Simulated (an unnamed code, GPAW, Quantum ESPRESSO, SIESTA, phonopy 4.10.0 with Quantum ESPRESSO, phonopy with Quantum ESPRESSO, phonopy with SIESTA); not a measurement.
# ZrC (Fm-3m): bases and programs for finite displacements

Wanted: supercells of ZrC (Fm-3m) of one size, with several sources of forces.

Main program and level: Quantum ESPRESSO 7.5; DFT PBEsol, plane waves, GBRV ultrasoft pseudopotentials (first level).

This is a report of a sequence of runs, with most program output left out.

The database entry behind the starting cell differs from later determinations by our own check (an axis about 0.7 % long against later determinations), so it need not match the best structure at ambient conditions.

## (1) Starting point

Symmetry: Fm-3m, No. 225, cubic system. The conventional cell has a = 4.730 Å, b = 4.730 Å, c = 4.730 Å, α = 90.00°, β = 90.00°, γ = 90.00°. Nearest to Zr lie 6 C at 2.37 Å. C has 6 Zr at 2.37 Å nearest. Farther neighbours are not listed.

## (2) A first look

A cheap run with smearing and empty bands tells whether the crystal has a gap, which sets the smearing width and the k meshes later on.

This step: DFT PBEsol, scalar-relativistic, plane waves, PAW; PAW set soft_1 (unnamed code).

Input file input.yaml:

```yaml
crystal:
  lattice:
    - [-2.365, 0.0, 2.365]
    - [0.0, 2.365, 2.365]
    - [-2.365, 2.365, 0.0]
  atoms:
    - { symbol: Zr, position: [0.5, 0.5, 0.5] }
    - { symbol: C, position: [0.0, 0.0, 0.0] }
kpoints:
  mp_grid: { grid: [6, 6, 6] }
hamiltonian:
  xc: pbesol
  pseudopotentials: { kind: paw, paw: { folder: soft_1 }, xc_functional: pbe }
scf:
  occupations: { method: gaussian, width: 0.1 }
output:
  forces: true
  stress: true
  eigenvalues: true
```

Launch:

```bash
> dft run input.yaml --threads 4 --pin off --max-ram 17408MiB --backend cpu --events-out ev --progress --plain --runs-dir out
```

Wall time 0.76 s (4 threads of Arm Neoverse V2, shared host); peak memory 0.26 GiB.

Numbers from this step:

- pressure: -8.338 GPa
- volume per atom: 13.23 Å³
- gap on the k-mesh: 0 eV

No gap opens on this mesh, so smearing is kept; the start stands at -8.3 GPa.

## (3) Relaxing the cell, Quantum ESPRESSO PBEsol

A level has its own equilibrium cell, which is sought here; levels that aren't relaxed below take the first one's cell. Plane waves with GBRV ultrasoft potentials: the basis doesn't move with the atoms and converges with the cutoff.

This step: DFT PBEsol, plane waves, GBRV ultrasoft pseudopotentials (Quantum ESPRESSO 7.5).

Input file relax.py:

```python
import os
import numpy as np
from ase.io import read, write
from ase.calculators.espresso import Espresso, EspressoProfile
from ase.constraints import FixSymmetry
from ase.optimize import BFGS
from ase.filters import FrechetCellFilter

def calculator(label):
    return Espresso(profile=EspressoProfile(command='mpirun -n 4 pw.x -nk 4', pseudo_dir=os.path.abspath('pseudo')), directory=label,
                    pseudopotentials={'Zr': 'Zr.upf', 'C': 'C.upf'}, kpts=(16, 16, 16),
                    input_data=dict(ecutwfc=61.0, ecutrho=366.0, occupations='smearing', smearing='fd', degauss=0.00735, conv_thr=1e-10,
                                    mixing_beta=0.7, electron_maxstep=200, tprnfor=True, tstress=True))

atoms = read('POSCAR')
atoms.set_constraint(FixSymmetry(atoms, symprec=1e-3))
atoms.calc = calculator('relax')
opt = BFGS(FrechetCellFilter(atoms), trajectory='relax.traj')
if not opt.run(fmax=0.002, steps=80):
    raise RuntimeError('relaxation not converged')
print('cell', atoms.cell.cellpar().round(4), 'volume per atom', round(atoms.get_volume() / len(atoms), 4))
```

Input file POSCAR:

```
Zr C 
 1.0000000000000000
    -2.3650000000000002    0.0000000000000000    2.3650000000000002
     0.0000000000000000    2.3650000000000002    2.3650000000000002
    -2.3650000000000002    2.3650000000000002    0.0000000000000000
 Zr  C  
   1   1
Direct
  0.5000000000000000  0.5000000000000000  0.5000000000000000
 -0.0000000000000000  0.0000000000000000 -0.0000000000000000
```

Launch:

```bash
> python relax.py
```

Step by step:

| step | energy less that of the first step (eV) | volume (Å³) |
| --- | --- | --- |
| 1 | 0.0000 | 26.46 |
| 2 | -0.0173 | 26.06 |
| 3 | -0.0279 | 25.41 |
| 4 | -0.0279 | 25.44 |

```csv
"conventional cell, symmetrised",before,after,change
a (Å),4.730,4.668,-1.3 %
b (Å),4.730,4.668,-1.3 %
c (Å),4.730,4.668,-1.3 %
volume (Å³/atom),13.23,12.72,-3.9 %
```

Final coordinates:

```
Zr C
1.0
    -2.33419    0.00000    2.33419
     0.00000    2.33419    2.33419
    -2.33419    2.33419    0.00000
Zr C
1 1
Direct
  0.50000 0.50000 0.50000
  0.00000 0.00000 0.00000
```

Numbers from this step:

- volume per atom: 12.72 Å³

The cutoff is raised for this step, since the stress converges more slowly than the forces and a low one would shrink the cell.

## (4) Forces on displaced supercells, Quantum ESPRESSO PBEsol (own cell)

Moving one atom of a 2×2×2 supercell by 0.03 Å and reading all forces gives a row of force constants; symmetry keeps the number of cells small.

Input file forces.py:

```python
import os
import numpy as np
from ase.io import read, write
from ase.calculators.espresso import Espresso, EspressoProfile
from glob import glob

def calculator(label):
    return Espresso(profile=EspressoProfile(command='mpirun -n 4 pw.x -nk 4', pseudo_dir=os.path.abspath('pseudo')), directory=label,
                    pseudopotentials={'Zr': 'Zr.upf', 'C': 'C.upf'}, kpts=(7, 7, 7),
                    input_data=dict(ecutwfc=45.0, ecutrho=270.0, occupations='smearing', smearing='fd', degauss=0.00735, conv_thr=1e-10,
                                    mixing_beta=0.7, electron_maxstep=200, tprnfor=True, tstress=False))

forces = []
for name in sorted(glob('POSCAR-*')):
    atoms = read(name, format='vasp')
    atoms.calc = calculator(name.replace('POSCAR', 'disp'))
    forces.append(atoms.get_forces())
    print(name, 'energy', round(atoms.get_potential_energy(), 6), 'eV  largest force', round(float(abs(forces[-1]).max()), 5), 'eV/A', flush=True)
np.save('forces.npy', np.array(forces))
```

Input file POSCAR:

```
Zr C 
 1.0000000000000000
    -2.3341907000000006    0.0000000000000000    2.3341907000000011
     0.0000000000000000    2.3341907000000011    2.3341907000000011
    -2.3341907000000006    2.3341907000000011    0.0000000000000000
 Zr  C  
   1   1
Direct
  0.4999999999999999  0.5000000000000001  0.4999999999999999
  0.0000000000000000  0.0000000000000000 -0.0000000000000000
```

Input file displace.py:

```python
import phonopy
from phonopy.interface.calculator import read_crystal_structure, write_supercells_with_displacements

cell, info = read_crystal_structure('POSCAR', interface_mode='vasp')
ph = phonopy.Phonopy(cell, supercell_matrix=[2, 2, 2], primitive_matrix='P')
ph.generate_displacements(distance=0.03)
write_supercells_with_displacements('vasp', ph.supercell, ph.supercells_with_displacements)
ph.save('phonopy_disp.yaml')
print(len(ph.supercells_with_displacements), 'displaced supercells of', len(ph.supercell), 'atoms')
```

Launch:

```bash
> python displace.py
> python forces.py
```

The largest force components lie between 0.26 and 0.38 eV/Å. The forces are taken at 45 Ry, well under the cutoff of the relaxation, so they carry a larger basis error.

## (5) Force constants by phonopy, Quantum ESPRESSO PBEsol (own cell)

Forces over shifts give the constants, symmetry fills in the rest, and the drift of the forces is removed so that the acoustic modes vanish at Γ. Only wavevectors that fit the supercell are exact.

Input file phonons.py:

```python
import numpy as np
import phonopy

ph = phonopy.load('phonopy_disp.yaml', produce_fc=False, is_nac=False)
f = np.load('forces.npy')
ph.forces = f - f.mean(axis=1, keepdims=True)
ph.produce_force_constants()
ph.symmetrize_force_constants()
ph.run_mesh([2, 2, 2], is_gamma_center=True)
for q, w, x in zip(ph.mesh.qpoints, ph.mesh.weights, ph.mesh.frequencies):
    print('q', np.round(q, 4), 'weight', w, 'THz', np.round(x, 3))
ph.run_mesh([15, 15, 15], is_gamma_center=True)
ph.run_thermal_properties(temperatures=[100, 300], cutoff_frequency=0.05)
for t, F, S, C in zip(*ph.thermal_properties.thermal_properties):
    print(f'T {t:.0f} K  F {F:.3f} kJ/mol  S {S:.3f} J/K/mol  Cv {C:.3f} J/K/mol')
```

Launch:

```bash
> python phonons.py
```

Worked out from the results:

```
share of modes beyond 3i cm⁻¹ on the dense interpolated mesh       : 0
mean frequency                                                     : 375.7 cm⁻¹
Debye temperature (second moment)                                  : 759 K
logarithmic mean frequency                                         : 337.3 cm⁻¹
lowest frequency on the path                                       : 0 cm⁻¹
highest optical zone-centre mode (no LO-TO term)                   : 443.2 cm⁻¹
lowest optical zone-centre mode                                    : 443.2 cm⁻¹
lowest mode on the q mesh (acoustic ones at the zone centre apart) : 189.9 cm⁻¹
zero-point energy per atom                                         : 69.88 meV
heat capacity at 300 K                                             : 18.8 J/(mol atoms K)
vibrational entropy at 300 K                                       : 16.45 J/(mol atoms K)
```

No LO-TO term; unit eigenvectors of the mass-weighted matrix. Modes at Γ, with each element's share of the kinetic energy:

| mode | frequency (cm⁻¹) | symmetry | Zr % | C % |
| --- | --- | --- | --- | --- |
| 1 | 0.0 | T1u | 88 | 12 |
| 2 | 0.0 | T1u | 88 | 12 |
| 3 | 0.0 | T1u | 88 | 12 |
| 4 | 443.2 | T1u | 12 | 88 |
| 5 | 443.2 | T1u | 12 | 88 |
| 6 | 443.2 | T1u | 12 | 88 |

Displacements in mode 5 (443.2 cm⁻¹), the largest set to 1:
```
Zr1 -0.02  0.05 -0.13
C2   0.17 -0.41  1.00
```

Frequencies (cm⁻¹) at each irreducible wavevector; negative means imaginary. Frequencies by wavevector:

| q (fractions) | star | mode 1 | mode 2 | mode 3 | mode 4 | mode 5 | mode 6 |
| --- | --- | --- | --- | --- | --- | --- | --- |
| 0 0 0 | 1 | 0 | 0 | 0 | 443.2 | 443.2 | 443.2 |
| -0.5 0 0 | 4 | 189.9 | 189.9 | 328.9 | 528.9 | 528.9 | 665.4 |
| -0.5 -0.5 0 | 3 | 214 | 214 | 268.9 | 470.3 | 470.3 | 543.8 |

Phonopy, no LO-TO term. The phonon branches at the labelled points (cm⁻¹):

| point | branch 1 | branch 2 | branch 3 | branch 4 | branch 5 | branch 6 |
| --- | --- | --- | --- | --- | --- | --- |
| Γ | 0 | 0 | 0 | 443 | 443 | 443 |
| halfway | 180 | 180 | 216 | 489 | 489 | 525 |
| X | 214 | 214 | 269 | 470 | 470 | 544 |
| halfway | 211 | 227 | 268 | 476 | 492 | 548 |
| U | 204 | 256 | 263 | 487 | 540 | 556 |
| jump to K | 204 | 256 | 263 | 487 | 540 | 556 |
| halfway | 150 | 200 | 254 | 483 | 520 | 570 |
| Γ | 0 | 0 | 0 | 443 | 443 | 443 |
| halfway | 146 | 146 | 242 | 485 | 485 | 561 |
| L | 190 | 190 | 329 | 529 | 529 | 665 |
| halfway | 197 | 223 | 301 | 509 | 535 | 614 |
| W | 225 | 252 | 252 | 506 | 542 | 542 |
| halfway | 220 | 228 | 266 | 488 | 500 | 550 |
| X | 214 | 214 | 269 | 470 | 470 | 544 |

The phonon density of states has structure finer than the step of the table below, so its rows give means over 20 cm⁻¹, whole bins alone (the curve runs from -10 to 694 cm⁻¹). Peaks (cm⁻¹: height): C 499.4: 0.0435; Zr 198.2: 0.0327, 269.0: 0.0220.

Phonopy on the run's constants, 21x21x21 mesh, Gaussian sigma 5.0 cm-1. The phonon density of states by wavenumber; means over each step; values in 1/cm⁻¹/cell:

| wavenumber (cm⁻¹) | C | Zr |
| --- | --- | --- |
| 0 | 0 | 1.3e-5 |
| 20 | 1.2e-6 | 2.3e-5 |
| 40 | 2.1e-5 | 1.6e-4 |
| 60 | 4.5e-5 | 3.9e-4 |
| 80 | 6.2e-5 | 6.3e-4 |
| 100 | 1.2e-4 | 0.00131 |
| 120 | 1.6e-4 | 0.00230 |
| 140 | 2.0e-4 | 0.00406 |
| 160 | 2.4e-4 | 0.00787 |
| 180 | 2.4e-4 | 0.0182 |
| 200 | 2.0e-4 | 0.0314 |
| 220 | 1.2e-4 | 0.0228 |
| 240 | 7.0e-5 | 0.0148 |
| 260 | 6.0e-5 | 0.0153 |
| 280 | 4.5e-5 | 0.0168 |
| 300 | 1.8e-5 | 0.00860 |
| 320 | 2.8e-6 | 0.00354 |
| 340 | 0 | 1.8e-4 |
| 360 | 0 | 0 |
| 380 | 0 | 0 |
| 400 | 0 | 0 |
| 420 | 7.5e-7 | 0 |
| 440 | 5.5e-4 | 6.1e-5 |
| 460 | 0.00398 | 2.9e-4 |
| 480 | 0.0184 | 4.4e-4 |
| 500 | 0.0377 | 3.8e-4 |
| 520 | 0.0238 | 1.8e-4 |
| 540 | 0.0211 | 9.9e-5 |
| 560 | 0.0145 | 6.6e-5 |
| 580 | 0.0104 | 4.8e-5 |
| 600 | 0.00834 | 3.1e-5 |
| 620 | 0.00516 | 1.3e-5 |
| 640 | 0.00320 | 2.2e-6 |
| 660 | 0.00117 | 0 |
| 680 | 2.9e-5 | 0 |

Harmonic thermodynamic functions per atom, summed by phonopy over a mesh off the zone centre; melting is ignored. Thermodynamic functions:

```
T (K)  F_vib (meV/atom)  S (J/mol-atom/K)  C_V (J/mol-atom/K)
    0             69.88                 0                   0
   50             69.84             0.338               1.258
  100             69.13             2.694                6.21
  200             62.79             9.695               14.31
  300             49.16             16.45                18.8
  400             29.04             22.21               21.09
  500              3.44             27.06               22.34
  600            -26.81             31.21               23.08
  700            -61.06              34.8               23.55
  800             -98.8             37.97               23.86
  900            -139.6             40.79               24.08
 1000            -183.3             43.34               24.24
```

The lowest mode on the 2×2×2 mesh, acoustic ones at Γ apart, lies at 190 cm⁻¹.

## (6) The level's own cell, SIESTA PBEsol DZP

A level has its own equilibrium cell, which is sought here; levels that aren't relaxed below take the first one's cell. Strictly confined atomic orbitals (DZP) keep the basis small; forces then carry an error of the basis and a ripple from the real-space grid.

This step: DFT PBEsol, numerical atomic orbitals (DZP), PseudoDojo norm-conserving pseudopotentials converted to PSML (SIESTA 5.4.2).

Input file relax.py:

```python
import os
import numpy as np
from ase.io import read, write
from ase.units import Rydberg
from ase.calculators.siesta import Siesta
from ase.calculators.siesta.parameters import Species
from ase.constraints import FixSymmetry
from ase.optimize import BFGS
from ase.filters import FrechetCellFilter

def calculator(label):
    return Siesta(label='siesta', directory=label, command='mpirun -n 4 siesta < PREFIX.fdf > PREFIX.out', xc='PBEsol', basis_set='DZP',
                  energy_shift=0.02 * Rydberg, mesh_cutoff=800 * Rydberg, spin='non-polarized', pseudo_path=os.path.abspath('pseudo'), symlink_pseudos=True,
                  species=[Species(symbol=e, basis_set='DZP', pseudopotential=e + '.psml') for e in ['Zr', 'C']],
                  fdf_arguments={'kgrid.MonkhorstPack': ['16 0 0 0.0', '0 16 0 0.0', '0 0 16 0.0'], 'SCF.DM.Tolerance': 1e-6, 'MaxSCFIterations': 200, 'SCF.MustConverge': True,
                                 'ElectronicTemperature': '0.1 eV', 'SCF.Mixer.Weight': 0.2, 'SCF.Mixer.History': 8, 'Diag.ParallelOverK': True,
                                 'Grid.CellSampling': ['0.5 0.5 0.0', '0.5 0.0 0.5', '0.0 0.5 0.5']})

atoms = read('POSCAR')
atoms.set_constraint(FixSymmetry(atoms, symprec=1e-3))
atoms.calc = calculator('relax')
opt = BFGS(FrechetCellFilter(atoms), trajectory='relax.traj')
if not opt.run(fmax=0.002, steps=80):
    raise RuntimeError('relaxation not converged')
print('cell', atoms.cell.cellpar().round(4), 'volume per atom', round(atoms.get_volume() / len(atoms), 4))
```

POSCAR is that of step 4.

Launch:

```bash
> python relax.py
```

Relaxation path:

| step | energy less that of the first step (eV) | volume (Å³) |
| --- | --- | --- |
| 1 | 0.0000 | 25.44 |
| 2 | -0.0014 | 25.32 |
| 3 | -0.0022 | 25.17 |

```
conventional cell, symmetrised  before  after  change
                         a (Å)   4.668  4.652  -0.4 %
                         b (Å)   4.668  4.652  -0.4 %
                         c (Å)   4.668  4.652  -0.4 %
              volume (Å³/atom)   12.72  12.58  -1.1 %
```

The relaxed structure:

```
CELL_PARAMETERS angstrom
-2.32596 0.00000 2.32596
0.00000 2.32596 2.32596
-2.32596 2.32596 0.00000
ATOMIC_POSITIONS crystal
Zr 0.50000 0.50000 0.50000
C 0.00000 0.00000 0.00000
```

Worked out from the results:

```yaml
volume_per_atom: 12.58 Å³
```

Its volume is 1.1 % below that of the first level.

## (7) Forces on displaced supercells, SIESTA PBEsol DZP (own cell)

Input file forces.py:

```python
import os
import numpy as np
from ase.io import read, write
from ase.units import Rydberg
from ase.calculators.siesta import Siesta
from ase.calculators.siesta.parameters import Species
from glob import glob

def calculator(label):
    return Siesta(label='siesta', directory=label, command='mpirun -n 4 siesta < PREFIX.fdf > PREFIX.out', xc='PBEsol', basis_set='DZP',
                  energy_shift=0.02 * Rydberg, mesh_cutoff=800 * Rydberg, spin='non-polarized', pseudo_path=os.path.abspath('pseudo'), symlink_pseudos=True,
                  species=[Species(symbol=e, basis_set='DZP', pseudopotential=e + '.psml') for e in ['Zr', 'C']],
                  fdf_arguments={'kgrid.MonkhorstPack': ['7 0 0 0.0', '0 7 0 0.0', '0 0 7 0.0'], 'SCF.DM.Tolerance': 1e-6, 'MaxSCFIterations': 200, 'SCF.MustConverge': True,
                                 'ElectronicTemperature': '0.1 eV', 'SCF.Mixer.Weight': 0.2, 'SCF.Mixer.History': 8, 'Diag.ParallelOverK': True,
                                 'Grid.CellSampling': ['0.5 0.5 0.0', '0.5 0.0 0.5', '0.0 0.5 0.5']})

forces = []
for name in sorted(glob('POSCAR-*')):
    atoms = read(name, format='vasp')
    atoms.calc = calculator(name.replace('POSCAR', 'disp'))
    forces.append(atoms.get_forces())
    print(name, 'energy', round(atoms.get_potential_energy(), 6), 'eV  largest force', round(float(abs(forces[-1]).max()), 5), 'eV/A', flush=True)
np.save('forces.npy', np.array(forces))
```

Input file POSCAR:

```
Zr C 
 1.0000000000000000
    -2.3259555000000005    0.0000000000000000    2.3259555000000005
     0.0000000000000000    2.3259555000000005    2.3259554999999992
    -2.3259555000000005    2.3259555000000018    0.0000000000000000
 Zr  C  
   1   1
Direct
  0.5000000000000001  0.5000000000000000  0.4999999999999999
 -0.0000000000000000  0.0000000000000000 -0.0000000000000000
```

displace.py is that of step 4.

Launch:

```bash
> python displace.py
> python forces.py
```

Numbers from this step:

```
net force left over, by displaced cell : 1.30e-4, 3.80e-4 eV/Å
```

The largest force components lie between 0.28 and 0.40 eV/Å.

(Continued in part 2 of 2.)

[Host names and launcher messages were left out of these logs when they were recorded.]

[Logs are printed without paths, hosts, clocks, repeated set-up lines and the standing remarks that a program may print on its own settings, such as how far it seeks lower states.]

[Hosts, paths, dates, database ids (printed as entryN), source tags and the programs' standing remarks are cut or masked in the printed files.]
